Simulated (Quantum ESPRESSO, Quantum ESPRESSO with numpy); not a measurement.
# AlAs: band edges against volume, part 3 of 3

How do the gap and the masses of AlAs follow its volume? The cell was relaxed beforehand at this level; its volume lies 1.0 % over that of the starting entry.

Quantum ESPRESSO 7.5; DFT PBEsol, scalar-relativistic, plane waves, GBRV ultrasoft pseudopotentials.

So far, gap (eV): step 4 (band edges, V/V0 = 1) 1.33; step 10 (cell volume -4.0 %) 1.26; step 12 (cell volume +4.0 %) 1.39; step 14 (cell volume -6.0 %) 1.22; step 16 (cell volume +6.0 %) 1.42.

### Step 18. Band edges, V/V0 = 0.91

bands.in reads:

```
&control
  verbosity = 'high'
   calculation = 'bands'
   prefix = 'x'
   outdir = './tmp'
   pseudo_dir = './pseudo'
/
&system
  nbnd = 12
   ibrav = 0
   nat = 2
   ntyp = 2
   ecutwfc = 40.0
   ecutrho = 240.0
   occupations = 'smearing'
   smearing = 'gaussian'
   degauss = 0.001
/
&electrons
  diago_full_acc = .true.
  diago_thr_init = 1.0d-9
   conv_thr = 1.0d-10
   mixing_beta = 0.7
   electron_maxstep = 100
/
ATOMIC_SPECIES
 Al     26.9815  Al.upf
 As     74.9216  As.upf
CELL_PARAMETERS angstrom
     0.000000000    2.752037808    2.752037808
     2.752037808    0.000000000    2.752037808
     2.752037808    2.752037808    0.000000000
ATOMIC_POSITIONS crystal
 Al     0.000000000   0.000000000   0.000000000
 As     0.750000000   0.750000000   0.750000000
K_POINTS crystal
 159
   0.000000000  0.500000000  0.500000000 1
   0.000000000  0.517520017  0.517520017 1
   0.017520017  0.500000000  0.517520017 1
   0.017520017  0.517520017  0.500000000 1
   0.012388523  0.512388523  0.524777045 1
  -0.012388523  0.512388523  0.500000000 1
   0.012388523  0.524777045  0.512388523 1
  -0.012388523  0.500000000  0.512388523 1
      [... 151 more points cut here ...]
```

Started as:

```console
OMP_NUM_THREADS=1 mpirun -n 3 pw.x -nk 3 -in bands.in > bands.out
```

The log of the run:

```text
[banner, memory and clock lines left out]
Program PWSCF v.7.5

     Atomic positions and unit cell read from directory:
     ./tmp/x.save/

     Message from routine setup:
     using ibrav=0 with symmetry is DISCOURAGED, use correct ibrav instead

     G-vector sticks info

     bravais-lattice index     =            0
     lattice parameter (alat)  =       7.3548  a.u.
     unit-cell volume          =     281.3130 (a.u.)^3
     number of atoms/cell      =            2
     number of atomic types    =            2
     number of electrons       =         8.00
[...]
18.1321  18.8117  18.8117  19.0286

          k = 0.7071 0.0248-0.0000 (  1192 PWs)   bands (ev):

    -4.5183  -0.1560   3.2031   3.2061   6.8017   7.8397  16.4717  16.5482
    17.9898  18.7282  18.7329  19.3720

          k = 0.7071-0.0000 0.0248 (  1192 PWs)   bands (ev):

    -4.5183  -0.1560   3.2031   3.2061   6.8017   7.8397  16.4717  16.5482
    17.9898  18.7282  18.7329  19.3720

     [... levels at further points cut ...]
          k = 0.0107-0.0107-0.0107 (  1243 PWs)   bands (ev):

    -6.7925   5.5886   5.6191   5.6191   8.2621  10.0050  10.0080  10.0080
    14.7955  14.7955  14.8002  17.2658

     XML data file, pseudopotentials, collected wavefunctions
```

Elapsed: 16 s, on 3 MPI ranks of Intel Xeon at 2.80GHz (Skylake/Cascade Lake), shared host; peak memory 0.18 GiB; 47 s of CPU time.

Principal masses from central differences at 0.008 and 0.03 1/Å; none where several bands meet, where no mass tensor could be fitted or where the gap at the point is too small for a parabola; 0.04 and 0.08 1/Å away from Γ, extrapolated to zero step, since the plane-wave count jumps with k. Band extrema:

```tsv
band	point	k1	k2	k3	valleys in the zone	degeneracy	E - E_VBM (eV)	direct gap there (eV)	m1 (m_e)	m2 (m_e)	m3 (m_e)	DOS mass of one valley (m_e)	conductivity mass (m_e)	non-parabolicity (1/eV)
conduction	X	0	0.5	0.5	3	1	1.152	3.555	0.22	0.22	0.757	0.333	0.289	-
conduction	Γ	0	0	0	1	1	2.615	2.615	0.132	0.132	0.132	0.132	0.132	-
valence	Γ	0	0	0	1	3	0	2.615	-	-	-	-	-	-
```

The gap is 1.152 eV, -177 meV against the first member of the series.

### Step 19. Cell, V/V0 = 0.88

The cell differs from the one that the last finished run ended in (a 3.892 → 3.849 Å, b 3.892 → 3.849 Å, c 3.892 → 3.849 Å).

scf.in reads:

```
&control
   calculation = 'scf'
   prefix = 'x'
   outdir = './tmp'
   pseudo_dir = './pseudo'
   tprnfor = .true.
   tstress = .true.
/
&system
   ibrav = 0
   nat = 2
   ntyp = 2
   ecutwfc = 40.0
   ecutrho = 240.0
   occupations = 'smearing'
   smearing = 'gaussian'
   degauss = 0.001
/
&electrons
   conv_thr = 1.0d-10
   mixing_beta = 0.7
   electron_maxstep = 100
/
ATOMIC_SPECIES
 Al     26.9815  Al.upf
 As     74.9216  As.upf
CELL_PARAMETERS angstrom
     0.000000000    2.721457079    2.721457079
     2.721457079    0.000000000    2.721457079
     2.721457079    2.721457079    0.000000000
ATOMIC_POSITIONS crystal
 Al     0.000000000   0.000000000   0.000000000
 As     0.750000000   0.750000000   0.750000000
K_POINTS automatic
 6 6 6 0 0 0
```

Started as:

```console
OMP_NUM_THREADS=1 mpirun -n 3 pw.x -nk 3 -in scf.in > scf.out
```

The log of the run:

```text
[banner, memory and clock lines left out]
Program PWSCF v.7.5

     Message from routine setup:
     using ibrav=0 with symmetry is DISCOURAGED, use correct ibrav instead

     G-vector sticks info

     bravais-lattice index     =            0
     lattice parameter (alat)  =       7.2730  a.u.
     unit-cell volume          =     272.0389 (a.u.)^3
     number of atoms/cell      =            2
     number of atomic types    =            2
[...]
Total force =     0.000000     Total SCF correction =     0.000000

     Computing stress (Cartesian axis) and pressure

          total   stress  (Ry/bohr**3)                   (kbar)     P=      121.41
   0.00082530  -0.00000000   0.00000000          121.41       -0.00        0.00
  -0.00000000   0.00082530   0.00000000           -0.00      121.41        0.00
   0.00000000   0.00000000   0.00082530            0.00        0.00      121.41

     XML data file, charge density, pseudopotentials, collected wavefunctions
[key lines of the parts left out:]
!    total energy              =     -46.69578360 Ry
the Fermi energy is     6.7583 ev
convergence has been achieved in   8 iterations
```

The job ended after 3.6 s (3 MPI ranks; peak memory 0.19 GiB; 9.8 s of CPU time).

The pressure is 12.14 GPa.

The run ends at a pressure of 12.14 GPa.

### Step 20. Band edges, V/V0 = 0.88

bands.in reads:

```
&control
  verbosity = 'high'
   calculation = 'bands'
   prefix = 'x'
   outdir = './tmp'
   pseudo_dir = './pseudo'
/
&system
  nbnd = 12
   ibrav = 0
   nat = 2
   ntyp = 2
   ecutwfc = 40.0
   ecutrho = 240.0
   occupations = 'smearing'
   smearing = 'gaussian'
   degauss = 0.001
/
&electrons
  diago_full_acc = .true.
  diago_thr_init = 1.0d-9
   conv_thr = 1.0d-10
   mixing_beta = 0.7
   electron_maxstep = 100
/
ATOMIC_SPECIES
 Al     26.9815  Al.upf
 As     74.9216  As.upf
CELL_PARAMETERS angstrom
     0.000000000    2.721457079    2.721457079
     2.721457079    0.000000000    2.721457079
     2.721457079    2.721457079    0.000000000
ATOMIC_POSITIONS crystal
 Al     0.000000000   0.000000000   0.000000000
 As     0.750000000   0.750000000   0.750000000
K_POINTS crystal
 159
   0.000000000  0.500000000  0.500000000 1
   0.000000000  0.517325334  0.517325334 1
   0.017325334  0.500000000  0.517325334 1
   0.017325334  0.517325334  0.500000000 1
   0.012250861  0.512250861  0.524501722 1
  -0.012250861  0.512250861  0.500000000 1
   0.012250861  0.524501722  0.512250861 1
  -0.012250861  0.500000000  0.512250861 1
      [... 151 more points cut here ...]
```

Started as:

```console
OMP_NUM_THREADS=1 mpirun -n 3 pw.x -nk 3 -in bands.in > bands.out
```

The log of the run:

```text
[banner, memory and clock lines left out]
Program PWSCF v.7.5

     Atomic positions and unit cell read from directory:
     ./tmp/x.save/

     Message from routine setup:
     using ibrav=0 with symmetry is DISCOURAGED, use correct ibrav instead

     G-vector sticks info

     bravais-lattice index     =            0
     lattice parameter (alat)  =       7.2730  a.u.
     unit-cell volume          =     272.0389 (a.u.)^3
     number of atoms/cell      =            2
     number of atomic types    =            2
     number of electrons       =         8.00
[...]
18.8862  19.3858  19.3858  19.5346

          k = 0.7071 0.0245-0.0000 (  1162 PWs)   bands (ev):

    -4.2599   0.0603   3.4697   3.4724   7.0819   8.1814  17.0803  17.1611
    18.6765  19.3066  19.3284  19.9178

          k = 0.7071-0.0000 0.0245 (  1162 PWs)   bands (ev):

    -4.2599   0.0603   3.4697   3.4724   7.0819   8.1814  17.0803  17.1611
    18.6765  19.3066  19.3284  19.9178

     [... levels at further points cut ...]
          k = 0.0106-0.0106-0.0106 (  1193 PWs)   bands (ev):

    -6.6571   5.9399   5.9691   5.9691   8.8856  10.4113  10.4141  10.4141
    15.2127  15.2127  15.3527  17.7391

     XML data file, pseudopotentials, collected wavefunctions
```

Wall time 15 s (3 MPI ranks); peak memory 0.19 GiB; 45 s of CPU time.

Principal masses from central differences at 0.008 and 0.03 1/Å; none where several bands meet, where no mass tensor could be fitted or where the gap at the point is too small for a parabola; 0.04 and 0.08 1/Å away from Γ, extrapolated to zero step, since the plane-wave count jumps with k. Band extrema:

```tsv
band	point	k1	k2	k3	valleys in the zone	degeneracy	E - E_VBM (eV)	direct gap there (eV)	m1 (m_e)	m2 (m_e)	m3 (m_e)	DOS mass of one valley (m_e)	conductivity mass (m_e)	non-parabolicity (1/eV)
conduction	X	0	0.5	0.5	3	1	1.082	3.568	0.216	0.216	0.732	0.324	0.282	-
conduction	Γ	0	0	0	1	1	2.89	2.89	0.141	0.141	0.141	0.141	0.141	-
valence	Γ	0	0	0	1	3	0	2.89	-	-	-	-	-	-
```

The gap is 1.082 eV, -247 meV against the first member of the series.

### Step 21. The series

This step: DFT PBEsol, scalar-relativistic, plane waves, GBRV ultrasoft pseudopotentials (Quantum ESPRESSO with numpy post-processing).

Volume imposed; symmetry fixes shape and sites; hole masses are thermal values and scatter by a few per cent. Series, by row:

```tsv
V/V0	strain of the first free axis	strain of the second free axis	pressure (GPa)	volume (Å³/atom)	gap (eV)	VBM	CBM	electron conductivity mass (m_e)	hole conductivity mass (m_e)
0.88	-	-	12.14	20.16	1.082	Γ	X	0.282	0.433
0.91	-	-	8.35	20.84	1.152	Γ	X	0.289	0.446
0.94	-	-	5.12	21.53	1.216	Γ	X	0.295	0.494
0.96	-	-	3.23	21.99	1.256	Γ	X	0.299	0.503
0.98	-	-	1.53	22.45	1.293	Γ	X	0.303	0.511
1	-	-	0	22.91	1.329	Γ	X	0.307	0.517
1.02	-	-	-1.38	23.36	1.362	Γ	X	0.311	0.525
1.04	-	-	-2.61	23.82	1.393	Γ	X	0.315	0.533
1.06	-	-	-3.73	24.28	1.423	Γ	X	0.319	0.541
```

### Step 22. Results

| Property | Result |
| --- | --- |
| V/V0 = 0.88 | gap 1.082 eV, electron conductivity mass 0.282 mₑ, pressure 12.1 GPa |
| V/V0 = 0.91 | gap 1.152 eV, electron conductivity mass 0.289 mₑ, pressure 8.3 GPa |
| V/V0 = 0.94 | gap 1.216 eV, electron conductivity mass 0.295 mₑ, pressure 5.1 GPa |
| V/V0 = 0.96 | gap 1.256 eV, electron conductivity mass 0.299 mₑ, pressure 3.2 GPa |
| V/V0 = 0.98 | gap 1.293 eV, electron conductivity mass 0.303 mₑ, pressure 1.5 GPa |
| V/V0 = 1 | gap 1.329 eV, electron conductivity mass 0.307 mₑ, pressure 0.0 GPa |
| V/V0 = 1.02 | gap 1.362 eV, electron conductivity mass 0.311 mₑ, pressure -1.4 GPa |
| V/V0 = 1.04 | gap 1.393 eV, electron conductivity mass 0.315 mₑ, pressure -2.6 GPa |
| V/V0 = 1.06 | gap 1.423 eV, electron conductivity mass 0.319 mₑ, pressure -3.7 GPa |

**Reading.** A parabola through the 5 volumes nearest rest with the conduction minimum at X gives dE_g/dlnV = 1.72 eV at V/V0 = 1, and the pressures give a bulk modulus of 73 GPa there, so the gap moves by -24 meV/GPa. The structure type is kept, and no dislocations or phase changes relieve the strain. Masses in the series are curvatures where the edge is a single band and thermal averages where it is degenerate or crowded, so they are not all alike in kind. Semilocal functionals usually give gaps that are too small, and light masses that are too light along with them. Spin–orbit coupling is left out, which can shift and split bands of the heavier elements.

[Launcher and loader lines and one remark on files are left out of these logs.]

[Logs are printed without paths, hosts, clocks, repeated set-up lines and the standing remarks that a program may print on its own settings, such as how far it seeks lower states.]

[Hosts, paths, dates, database ids (printed as entryN), source tags and the programs' standing remarks are cut or masked in the printed files.]
